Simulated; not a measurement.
# Monolayer GaS, strain -1 %: surface electronic structure, part 2 of 3

Aim: the bands that angle-resolved photoemission would see on monolayer GaS, strain -1 %, and the vacuum level.

DFT, PBEsol, plane-wave PAW, scalar-relativistic; PAW set soft_1.

So far, gap on the k-mesh (eV): step 2 (the crystal that the slab is cut from) 1.46.

## Step 4: Layer-resolved bands, DOS and potential (continued)

A(k,E), total over k along the path and E. Zero: valence-band maximum.

Ten even steps from '0' (0.05 eV⁻¹) to '9' (5.04 eV⁻¹), each cell a mean:
```
110000122135553333442100144111
222222212321012100013443432222
111222333321012210000011100011
111123322212221243210000002211
001210000021112102222211232100
221000000001210000022334321122
000000000000000000000000000000
000000000000000000000000000000
000000000000000000000000000000
000000000000000000000000000000
000002222223332222210000000000
001220000248985310012200000000
332000014453135444311123333333
322221342420001411355666432223
221015533100000133222223442222
002453121000000012100012223100
113432212222222222222211122311
332000120000000001100000000233
100001100000000000110000000001
000021000000000000011000000000
222211121100000111111210001122
111221101122222110122112211111
```
Columns: k along the path (Å⁻¹) from 0 to 2.79; rows upwards: E (eV) from -6.44 to 5.61.

A(k,E), top over k along the path and E. Zero: valence-band maximum.

Ten even steps from '_' (0.02 eV⁻¹) to '@' (2.38 eV⁻¹), each cell a mean:
```
..__________........::------::::::::----..________::--..__..
..................::::______....______..::----------........
..........::::::::::::..__..::::____________......______....
..................::..::::::..::--::::..____________........
______..____________........::____....::::::......::..______
....__________________......__________....::::::::..____....
____________________________________________________________
____________________________________________________________
____________________________________________________________
____________________________________________________________
__________..........::::--::::::........____________________
______....________::==%%@@%%++--..______....________________
::::..________..====++--..--++======--........::......::::::
::::::::::..--==::==::______..==....--==++**++++==::::::::::
::::..__..++++----..__________..--::::::::::::::====::::::::
____..--==::..::..______________..::________......::--..____
__..----::::....::::::::::::::::::..::........____..::--..__
----::______..::__________________....________________::----
..________....______________________....__________________..
________::..__________________________....__________________
::::::::____....____________________..__..::..______....::::
............__________________________........::::..........
```
Columns: k along the path (Å⁻¹) from 0 to 2.79; rows upwards: E (eV) from -6.44 to 5.61.

A(k,E), middle over k along the path and E. Zero: valence-band maximum.

Ten even steps from '0' (0.01 eV⁻¹) to '9' (0.91 eV⁻¹), each cell a mean:
```
432111332259996445774211288434
777776533451113200025766654677
333344456420002310000122100123
233357753211111264210000013432
125751000011011003533221256421
774100000000110000145666653577
100000000000000000000111100001
000000000000000000000000000000
000000000000000000000000000000
000000001100000110000000000000
000024443333333334431000000000
012541000012221100024411011100
775100001111001111100266667777
432211121100000100123334322234
332113321000000011121112233333
003542110000000001000124432100
011333211222222221234432233210
222000010000000001110000000222
100000100000000000100000000001
000010000000000000010000000000
111112565421112355521100000011
111344223567776532244101100011
```
Columns: k along the path (Å⁻¹) from 0 to 2.79; rows upwards: E (eV) from -6.44 to 5.61.

Peaks of A(k,E) at the labelled points: for each region the eleven nearest the zero at most, each over 6 % of that point's highest, and the highest may be left out; weight and spread sum the levels within three half widths or 0.3 eV, so near peaks share levels. Peaks of the spectral function, the first 40 of 70 rows:

```
point  weight on  E (eV)  A (1/eV)  weight near the peak  rms spread of levels (eV)
    K      total    -5.8     2.225                     1                          0
    K      total   -4.28      2.42                     2                      0.209
    K      total   -3.88     2.422                     2                      0.209
    K      total   -2.24     2.326                     1                          0
    K      total   -1.54     3.114                     2                      0.098
    K      total   -1.42     3.088                     2                      0.098
    K      total    2.64     2.168                     1                          0
    K      total    4.04     2.216                     1                          0
    K      total       5     2.265                     1                          0
    K        top    -5.8     1.004                 0.455                          0
    K        top   -4.28      1.02                 0.875                      0.209
    K        top   -3.88     1.093                 0.875                      0.209
    K        top   -2.24     0.884                 0.381                          0
    K        top   -1.56     1.159                 0.655                      0.092
    K        top    2.64     0.475                 0.217                          0
    K        top    4.04     0.754                 0.344                          0
    K        top       5      0.48                 0.203                          0
    K     middle    -5.8     0.219                 0.091                          0
    K     middle   -4.28     0.382                 0.251                      0.199
    K     middle   -3.88     0.238                 0.251                      0.199
    K     middle   -2.24     0.562                 0.239                          0
    K     middle   -1.38     1.327                  0.69                      0.074
    K     middle    2.64     1.221                 0.568                          0
    K     middle    4.04     0.712                 0.312                          0
    K     middle       5     1.306                 0.595                          0
    Γ      total   -6.14     2.138                     1                          0
    Γ      total   -3.36     2.165                     1                          0
    Γ      total    -0.7     7.748                     4                      0.051
    Γ      total   -0.12      2.67                     1                          0
    Γ      total    2.78     2.223                     1                          0
    Γ      total    3.76     2.249                     1                          0
    Γ      total    5.46     4.752                     3                      0.211
    Γ        top   -6.14      0.44                 0.204                          0
    Γ        top   -3.36     0.884                 0.408                          0
    Γ        top    -0.7     3.676                 1.906                      0.051
    Γ        top   -0.12     1.034                 0.365                          0
    Γ        top    2.78     0.953                 0.429                          0
    Γ        top    3.76     0.994                 0.445                          0
    Γ        top    5.46     1.533                  0.92                      0.206
    Γ     middle   -6.14     1.261                 0.593                          0
```

The DOS has structure finer than the step of the table below, so its rows give means over 1 eV, whole bins alone (the curve runs from -16.3 to 6.24 eV). Peaks (eV: height): total -14.0: 40.7, -2.3: 5.40, 5.8: 5.61; S 3p -3.4: 2.58, -2.3: 4.20, -1.9: 3.91, -1.2: 2.03; Ga 4p -3.5: 1.26, 2.8: 1.14, 5.0: 2.46, 5.8: 2.74; S 3s -14.4: 1.37, -11.6: 2.44, -5.9: 0.432; Ga 4s -6.7: 1.14, -5.9: 1.43, 3.2: 0.706, 3.9: 1.34.

The DOS by E, zero at the valence-band maximum; means over each step; values in states/eV/cell:

```
E (eV)   total     S 3p    Ga 4p     S 3s    Ga 4s    Ga 3d
   -15   0.314  0.00128  0.00645   0.0314  0.00138    0.273
   -14    19.7   0.0586    0.110    0.394   0.0516     19.1
   -13    1.02   0.0200    0.164    0.484    0.163    0.184
   -12    2.33   0.0355    0.446     1.37    0.156    0.316
   -11   0.666  0.00360    0.117    0.443   0.0125   0.0900
   -10       0        0        0        0        0        0
    -9       0        0        0        0        0        0
    -8       0        0        0        0        0        0
    -7   0.737    0.283   0.0377   0.0213    0.385  0.00302
    -6    2.11    0.778    0.350    0.192    0.767  0.00887
    -5   0.539    0.286   0.0545   0.0472    0.143  0.00321
    -4    1.12    0.657    0.268   0.0640    0.118  0.00550
    -3    2.46     1.56    0.662   0.0819    0.125   0.0108
    -2    4.00     3.20    0.619   0.0683   0.0676   0.0213
    -1    2.08     1.37    0.530   0.0215    0.125   0.0105
     0   0.953    0.648    0.196  0.00581   0.0781  0.00314
     1       0        0        0        0        0        0
     2  0.0612   0.0158   0.0295  0.00709  0.00372   2.1e-4
     3    2.00    0.603    0.748    0.135    0.354  0.00516
     4    1.93    0.577    0.363    0.100    0.761  0.00156
     5    2.55    0.377     1.34    0.163    0.126  0.00258
```

Simulated valence spectra by photon energy, shown to 13 eV, since a deeper line would dwarf them at some energies; the 100 % can be that line's tail at the edge; this run's widths, added to any smearing of the DOS itself: Gaussian 0.35 eV, Lorentzian 0.1 eV plus 0.03 an eV of depth. The intensity by binding energy, zero at the valence-band maximum; values in % of the maximum within 13 eV:

```csv
binding energy (eV),21.2 eV,60 eV,1486.7 eV,5950 eV
-1.0,1.00,0.877,0.780,0.683
-0.5,2.82,1.76,1.49,1.48
0.0,29.9,14.5,11.7,13.4
0.5,27.7,13.4,11.8,14.5
1.0,50.1,23.8,20.1,22.7
1.5,66.6,32.1,23.5,21.3
2.0,99.6,48.2,34.3,29.9
2.5,67.5,32.5,24.8,23.4
3.0,47.5,23.1,20.1,22.6
3.5,54.3,27.1,26.0,34.0
4.0,19.5,10.9,11.1,15.9
4.5,10.8,7.32,8.35,14.1
5.0,10.5,7.46,9.02,16.4
5.5,18.3,12.5,16.9,34.2
6.0,27.7,19.9,31.4,69.1
6.5,16.6,13.3,21.2,49.4
7.0,7.92,7.20,10.5,22.9
7.5,1.70,3.30,3.86,5.34
8.0,0.820,3.12,3.31,3.25
8.5,0.528,3.46,3.56,2.93
9.0,0.382,4.10,4.19,3.18
9.5,0.294,5.09,5.24,3.97
10.0,0.236,6.70,7.07,5.68
10.5,-,9.78,10.9,10.2
11.0,-,19.6,25.2,30.7
11.5,-,45.9,65.1,91.8
12.0,-,51.0,67.7,87.4
12.5,-,59.2,68.5,69.2
```

Maxima picked by a test of local sharpness, so broad peaks and shoulders can be missing; peaks within 0.45 eV of a curve's cut are left out. Valence peaks, by row:

```
photon energy (eV)  binding energy (eV)  height (% of the maximum within 13 eV)  main shell  its share (%)
              21.2                5.889                                   29.32        S 3p          86.15
              21.2                3.389                                   58.21        S 3p           87.4
              21.2                1.939                                     100        S 3p          94.42
              21.2               0.0892                                   33.67        S 3p          91.71
                60                14.04                                     821       Ga 3d          99.28
                60                11.79                                   51.37       Ga 3d          60.78
                60                5.889                                   20.61        S 3p          58.17
                60                3.389                                   28.92        S 3p          83.47
                60                1.939                                   48.39        S 3p          92.59
                60               0.0892                                   16.26        S 3p          90.13
              1487                14.04                                   734.1       Ga 3d          98.36
              1487                11.74                                   71.69        S 3s          55.22
              1487                5.939                                   32.19       Ga 4s          44.88
              1487                3.389                                   27.53        S 3p          49.61
              1487                1.989                                   34.37        S 3p          73.55
              1487               0.1392                                   13.38        S 3p          61.69
              5950                14.04                                   246.3       Ga 3d          89.98
              5950                11.69                                     100        S 3s          81.42
              5950                5.939                                    70.6       Ga 4s          69.15
              5950                4.539                                   14.21       Ga 4s          56.06
              5950                3.389                                   35.75       Ga 4s           35.1
              5950                2.139                                   30.42        S 3p          47.04
              5950                1.139                                   24.61       Ga 4s          35.75
              5950               0.1392                                   15.72       Ga 4s          46.22
```

The planar mean, electrostatic potential oscillates, so the rows of the table below give means over windows of 0.5 Å about each position, cut where the curve ends. Its maxima inside the range that stand out by 2 % of the span (Å: eV): 8.73: 2.19, 9.90: 2.81, 10.92: 2.19. Its minima: 7.86: -7.77, 9.17: 0.295, 10.48: 0.295, 11.79: -7.77.

From the valence-band maximum. Table of planar mean, electrostatic potential by z; means over each step:

z (Å), planar mean, electrostatic potential (eV) and a bar from the least value:
```
      0.0       6.28 ##############################
      0.5       6.28 ##############################
      1.0       6.28 ##############################
      1.5       6.28 ##############################
      2.0       6.28 ##############################
      2.5       6.28 ##############################
      3.0       6.28 ##############################
      3.5       6.28 ##############################
      4.0       6.28 ##############################
      4.5       6.27 ##############################
      5.0       6.26 ##############################
      5.5       6.19 ##############################
      6.0       5.87 #############################
      6.5       4.23 #########################
      7.0      -1.41 #############
      7.5      -6.45 #
      8.0      -5.82 ###
      8.5       0.83 ##################
      9.0       1.07 ##################
      9.5       1.54 ###################
     10.0       2.18 #####################
     10.5       0.72 ##################
     11.0       1.65 ####################
     11.5      -3.82 #######
     12.0      -7.11 
     12.5      -3.37 ########
     13.0       3.01 #######################
     13.5       5.62 #############################
     14.0       6.14 ##############################
     14.5       6.25 ##############################
     15.0       6.27 ##############################
     15.5       6.28 ##############################
     16.0       6.28 ##############################
     16.5       6.28 ##############################
     17.0       6.28 ##############################
     17.5       6.28 ##############################
     18.0       6.28 ##############################
     18.5       6.28 ##############################
     19.0       6.28 ##############################
     19.5       6.28 ##############################
```

Cost of the run (SCF, states at listed k-points and DOS, PBEsol, GaS, 4 atoms, k-mesh 12×12×1, cutoff 420 eV): 9.6 s of wall time on 4 threads of Arm Neoverse V2, shared host.

(Part 2 of 3 ends here.)

[Logs are printed without paths, hosts, clocks, repeated set-up lines and the standing remarks that a program may print on its own settings, such as how far it seeks lower states.]

[Hosts, paths, dates, database ids (printed as entryN), source tags and the programs' standing remarks are cut or masked in the printed files.]

[Maps of the electrostatic potential energy from the program leave out the sawtooth potential of an applied field or a dipole correction, so their vacuum need not be flat; work functions include it.]
